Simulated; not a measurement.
Computed results, one entry a study.

```
Ag2S (P2_1/c): spin-orbit coupling beyond the local functionals
1.0
     4.23100    0.00000    0.00000
     0.00000    6.93000    0.00000
    -2.93022    0.00000    7.75526
Ag S
8 4
Direct
  0.45620 0.98310 0.69250
  0.54380 0.48310 0.80750
  0.54380 0.01690 0.30750
  0.45620 0.51690 0.19250
  0.85350 0.67870 0.56380
  0.14650 0.17870 0.93620
  0.14650 0.32130 0.43620
  0.85350 0.82130 0.06380
  0.23880 0.76200 0.86940
  0.76120 0.26200 0.63060
  0.76120 0.23800 0.13060
  0.23880 0.73800 0.36940
# method: DFT, HSE06 with spin-orbit coupling, plane waves, PAW (and 1 further level or step)
# program: unnamed code
# settings of one run: cutoff 420 eV, 4×2×2 k-mesh, smearing width 0.02 eV, default PAW, PAW set soft 2
# cost: 2 runs, 3.1 min in all on 1 × NVIDIA H100 80GB HBM3 (shared by 6 runs) with 3 threads of AMD EPYC 7R13 (Zen 3), shared host (the runs of this entry)
# notes: The cell and positions come from the Crystallography Open Database and are kept as given unless a step says otherwise.
# HSE06: 1.28 eV
# HSE06+SOC: 1.28 eV
```

[Paths, hosts, dates, memory and timing lines, banners, echoed tables and standing remarks are left out of the program output.]

[Logs are printed without paths, hosts, clocks, repeated set-up lines and the standing remarks that a program may print on its own settings, such as how far it seeks lower states.]

[Runs of the session that timed out or met a known fault of the program may be left out.]

[Cells called generated may have been cut or substituted from an entry of the Crystallography Open Database or the Materials Project.]

[Hosts, paths, dates, database ids (printed as entryN), source tags and the programs' standing remarks are cut or masked in the printed files.]
